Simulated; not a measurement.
# The (110) face of fcc Al (12-atom slab): surface electronic structure, part 3 of 3

How far below the vacuum do the levels of the (110) face of fcc Al (12-atom slab) lie, and where along the normal do they sit?

From the literature, measured:
- Work function, clean Al(110): 4.28 eV (quoted literature experimental value). Quoted in “Microstructure, Corrosion and Mechanical Properties of TiC Particles/Al-5Mg Composite Fillers for Tungsten Arc Welding of 5083 Aluminum Alloy”, 2019, pmc:6766326.

DFT, PBEsol, plane-wave PAW, default files, scalar-relativistic.

So far, work function, upper face (eV): step 3 (layer-resolved bands, DOS and potential) 4.09.

## Step 4: Density and potential on the grid

The density, the localisation function and the potential are written on the grid, to look at the bonding.

Input file input.yaml:

```yaml
crystal:
  lattice:
    - [4.04961, 0.0, 0.0]
    - [0.0, 2.8635066922, 0.0]
    - [0.0, 0.0, 31.7492868069]
  atoms:
    - { symbol: Al, position: [1.0, 0.0, 0.7444197542] }
    - { symbol: Al, position: [0.5, 0.5, 0.7043844012] }
    - { symbol: Al, position: [1.0, 0.0, 0.6571509492] }
    - { symbol: Al, position: [0.5, 0.5, 0.6131783179] }
    - { symbol: Al, position: [1.0, 0.0, 0.56764341] }
    - { symbol: Al, position: [0.5, 0.5, 0.522547803] }
    - { symbol: Al, position: [1.0, 0.0, 0.477452197] }
    - { symbol: Al, position: [0.5, 0.5, 0.43235659] }
    - { symbol: Al, position: [1.0, 0.0, 0.3868216821] }
    - { symbol: Al, position: [0.5, 0.5, 0.3428490508] }
    - { symbol: Al, position: [1.0, 0.0, 0.2956155988] }
    - { symbol: Al, position: [0.5, 0.5, 0.2555802458] }
kpoints:
  mp_grid: { grid: [10, 14, 1] }
scf:
  occupations: { method: fermi_dirac, width: 0.05 }
  n_extra_bands: 11
hamiltonian:
  xc: pbesol
  pseudopotentials: { kind: paw }
output:
  forces: true
  write_density: true
  write_potential: true
  elf: true
  volumetric_format: npy
```

Run with:

```bash
$ dft run input.yaml --threads 2 --pin off --max-ram 4096MiB --backend cpu --events-out ev --progress --plain --runs-dir out
```

Numbers of over 12 decimals in the logs are rounded to 6 here.

The program printed:

```text
[...]
Crystal: 12 atoms, lattice volume = 368.167 Å³
Basis set: ecut = 420 eV, 7227 PW (Γ), exchange–correlation on 60×40×432 points (8 copies of the dense FFT grid, shifted against one another)
Bands: 29, of which v1, the nominal top of the filled ones, is band 18 counted from 1 (17 counted from 0)
Symmetry: 8 space group operations
[...]
k-points: 48 of 140
[...]
SCF iter   1: F=—  HF=-6292.871528 eV  |F-HF|=—  |Δ(HF+E_count)|=         —  Δρ=1.07e-3  dr2=1.26e-2  ethr=1.77e-3  ⟨swp⟩=11.5  Hψ=9490  notcnv=0  defer=24
[...]
SCF iter   6: F=-6292.873477 eV  HF=-6292.873477 eV  |F-HF|=8.16e-9  |Δ(HF+E_count)|=   1.01e-7  Δρ=7.90e-7  dr2=4.71e-9  ethr=2.78e-10  ⟨swp⟩=23.2  Hψ=13065  notcnv=0
SCF 1 converged in 6 iterations: F = -6292.873477 eV  dr2 = 4.71e-9
[...]
SCF converged after 6 iterations
Free energy (F): -6292.873477 eV
[...]
Internal energy: -6292.826737 eV  (E = F + TS)
E sigma→0 (E₀):  -6292.850107 eV
Entropy (-TS):   -0.046740 eV (-3.895 meV/atom)
Fermi energy:    2.408324 eV
[...]
--- Forces (eV/Å), atoms counted from 1 ---
  atom   1  Al     0.00000000     0.00000000     0.00550034
  atom   2  Al     0.00000000     0.00000000    -0.07033181
  atom   3  Al     0.00000000     0.00000000    -0.01684313
  atom   4  Al     0.00000000     0.00000000     0.00735663
  atom   5  Al     0.00000000     0.00000000    -0.04652102
  atom   6  Al     0.00000000     0.00000000    -0.01607327
  atom   7  Al     0.00000000     0.00000000     0.01607327
  atom   8  Al     0.00000000     0.00000000     0.04652102
  atom   9  Al     0.00000000     0.00000000    -0.00735663
  atom  10  Al     0.00000000     0.00000000     0.01684313
  atom  11  Al     0.00000000     0.00000000     0.07033181
  atom  12  Al     0.00000000     0.00000000    -0.00550034
  max |Σ_I F_I| component: 4.34e-18 eV/Å
--- Band table (eV; the first three rows and the last of 48) ---
  k-point 0: bands = [... 14 lower, 1.1344, 1.2205, 1.7874, 1.9956, 2.3911, 2.9049, 3.1727, 3.5573, ... 7 higher]
  k-point 1: bands = [... 14 lower, 1.2157, 1.3087, 1.8735, 2.0798, 2.4728, 2.9764, 3.2570, 3.6377, ... 7 higher]
  k-point 2: bands = [... 14 lower, 1.4502, 1.5684, 2.1249, 2.3322, 2.6955, 3.1430, 3.5098, 3.8095, ... 7 higher]
  k-point 47: bands = [... 14 lower, -0.2690, -0.2690, 0.3066, 0.3066, 0.6762, 0.6762, 1.3418, 1.3418, ... 7 higher]
```

Elapsed: 22 s, on 2 threads of Arm Neoverse V2, shared host; peak memory 0.78 GiB; 43 s of CPU time.

Valence density in the ca plane at fractional y = 0.000, with atoms of Al within 0.2 Å of it. It is the smooth field of the valence electrons, not physical close to the nuclei.

Values in e/Å³, 6 rows by 16 columns, each cell a mean:
```
0.18 0.20 0.13 0.19 0.20 0.12 0.20 0.20 0.12 0.22 0.19 0.12 0.08 0.01 0.00 0.00
0.19 0.19 0.18 0.19 0.19 0.18 0.19 0.19 0.18 0.19 0.21 0.14 0.04 0.00 0.00 0.00
0.15 0.19 0.13 0.16 0.18 0.13 0.17 0.17 0.12 0.17 0.17 0.08 0.02 0.00 0.00 0.00
0.16 0.19 0.14 0.17 0.18 0.14 0.17 0.17 0.14 0.17 0.18 0.09 0.02 0.00 0.00 0.00
0.20 0.19 0.19 0.20 0.20 0.18 0.20 0.20 0.18 0.20 0.21 0.15 0.05 0.01 0.00 0.00
0.16 0.20 0.10 0.18 0.20 0.09 0.19 0.19 0.09 0.22 0.17 0.10 0.08 0.01 0.00 0.00
```
Columns run along c (16.0 Å, from fractional 0.40 to 0.90 of the cell), rows up along a (4.0 Å). Atoms in or near the plane, at fractional coordinates: Al at (0.74, 0.00), Al at (0.66, 0.00), Al at (0.57, 0.00), Al at (0.48, 0.00).

Electrostatic potential energy in the ca plane at fractional y = 0.000, with atoms of Al within 0.2 Å of it. With pseudopotentials it is smooth inside the atoms' cores, unlike the true potential.

Values in eV, 6 rows by 16 columns, each cell a mean:
```
 -9  -2 -12  -7  -4 -12  -5  -6 -12  -3  -9 -12   1   6   6   6
  0   3  -3   1   2  -3   2   2  -3   2   0  -2   5   6   6   6
  3   2   4   3   2   4   3   3   4   2   3   5   6   6   6   6
  3   3   4   3   3   4   3   3   4   3   3   4   6   6   6   6
 -2   2  -7  -1   1  -8   0   0  -8   1  -3  -6   4   6   6   6
-10  -3 -10  -9  -5  -9  -7  -8  -9  -4 -10 -10   0   6   6   6
```
Columns run along c (16.0 Å, from fractional 0.40 to 0.90 of the cell; values clipped at the 3rd and 97th percentile), rows up along a (4.0 Å). Atoms in or near the plane, at fractional coordinates: Al at (0.74, 0.00), Al at (0.66, 0.00), Al at (0.57, 0.00), Al at (0.48, 0.00).

ELF in the ca plane at fractional y = 0.000, with atoms of Al within 0.2 Å of it. It is the smooth field of the valence electrons, not physical close to the nuclei.

Ten even steps from '0' (0.00) to '9' (0.83), each cell a mean:
```
05777401157773011677720127875121599852100000
47777632477776325777763257777534898642000000
67767765677776656766776566777877876421000000
45676544556765445666654455677766543100000000
35676533356764323566643334666643211000000000
34676432356764323566643234666543210000000000
45676543456765334566654345667655421100000000
56666655666766556666665556677777764310000000
67767754677777546777775467777766887531000000
26777510267775102677741037776312699752000000
04777312047772120577611216874143499852100000
```
Columns run along c (16.0 Å, from fractional 0.40 to 0.90 of the cell), rows up along a (4.0 Å). Atoms in or near the plane, at fractional coordinates: Al at (0.74, 0.00), Al at (0.66, 0.00), Al at (0.57, 0.00), Al at (0.48, 0.00).

## Step 5: Another try

In this try the input is made faulty on purpose, to show what that does.

This step: DFT, PBEsol, plane-wave PAW, default files, scalar-relativistic; changed: basis.ecutwfc = "30 meV", scf.max_iter = 60.

input.yaml: that of step 4 with these lines changed.

```diff
@@ -23,2 +23,3 @@
   n_extra_bands: 11
+  max_iter: 60
 hamiltonian:
@@ -28,5 +29,10 @@
   forces: true
-  write_density: true
   write_potential: true
-  elf: true
-  volumetric_format: npy
+  volumetric_format: []
+  dos:
+    projected: true
+    de: 0.05
+    e_range: [-30, 12]
+    method: { smearing: { sigma: 0.15, scheme: gaussian } }
+basis:
+  ecutwfc: "30 meV"
```

The program printed:

```text
Error: inconsistent input (scf.n_extra_bands, basis.ecutwfc, kpoints): n_bands = 29 exceeds the smallest per-k basis n_pw = 0 (k-point 1, counted from 0 among those solved) — raise basis.ecutwfc
```

Elapsed: 0.07 s, on 2 threads; peak memory 0.067 GiB.

The run ended with an error.

The program's message: “Error: inconsistent input (scf.n_extra_bands, basis.ecutwfc, kpoints): n_bands = 29 exceeds the smallest per-k basis n_pw = 0 (k-point 1, counted from 0 among those solved) — raise basis.ecutwfc”

The change that led to it: basis.ecutwfc = "30 meV".

## Step 6: Outcome

| Property | Result |
| --- | --- |
| work function | 4.09 eV |

The Fermi level of the (110) face of fcc Al (12-atom slab) lies 4.09 eV below the vacuum. No level with weight over 0.3 between −3.0 and 1.1 eV at the labelled points has over 36 % of its weight in the top region and under 6 % in the middle, the test used here for a surface state; levels near these limits can still be surface states of a thicker slab. At 21.2 eV the valence spectrum has its highest listed peaks within 10.8 eV at 0.8 eV (Al 3p), 1.5 eV (Al 3p), 2.2 eV (Al 3p), 2.8 eV (Al 3p) and 3.6 eV (Al 3p). At 1486.7 eV the valence spectrum has its highest listed peaks within 12.4 eV at 0.2 eV (Al 3s), 0.8 eV (Al 3s), 2.8 eV (Al 3s), 3.6 eV (Al 3s) and 4.8 eV (Al 3s). The shell named is the one with most of the intensity, cross sections included, not always the one with most states there. In the main run, from 1486.7 eV towards hard X-rays the Al 3s share grows by 15 points, as its cross section falls more slowly with photon energy than those of the shells it gains on. Against experiment, the work function is 4.09 eV here and 4.28 eV measured (quoted in “Microstructure, Corrosion and Mechanical Properties of TiC Particles/Al-5Mg Composite Fillers for Tungsten Arc Welding of 5083 Aluminum Alloy”, 2019, pmc:6766326), 0.19 eV lower in the calculation.

[Logs are printed without paths, hosts, clocks, repeated set-up lines and the standing remarks that a program may print on its own settings, such as how far it seeks lower states.]

[Hosts, paths, dates, database ids (printed as entryN), source tags and the programs' standing remarks are cut or masked in the printed files.]

[Maps of the electrostatic potential energy from the program leave out the sawtooth potential of an applied field or a dipole correction, so their vacuum need not be flat; work functions include it.]
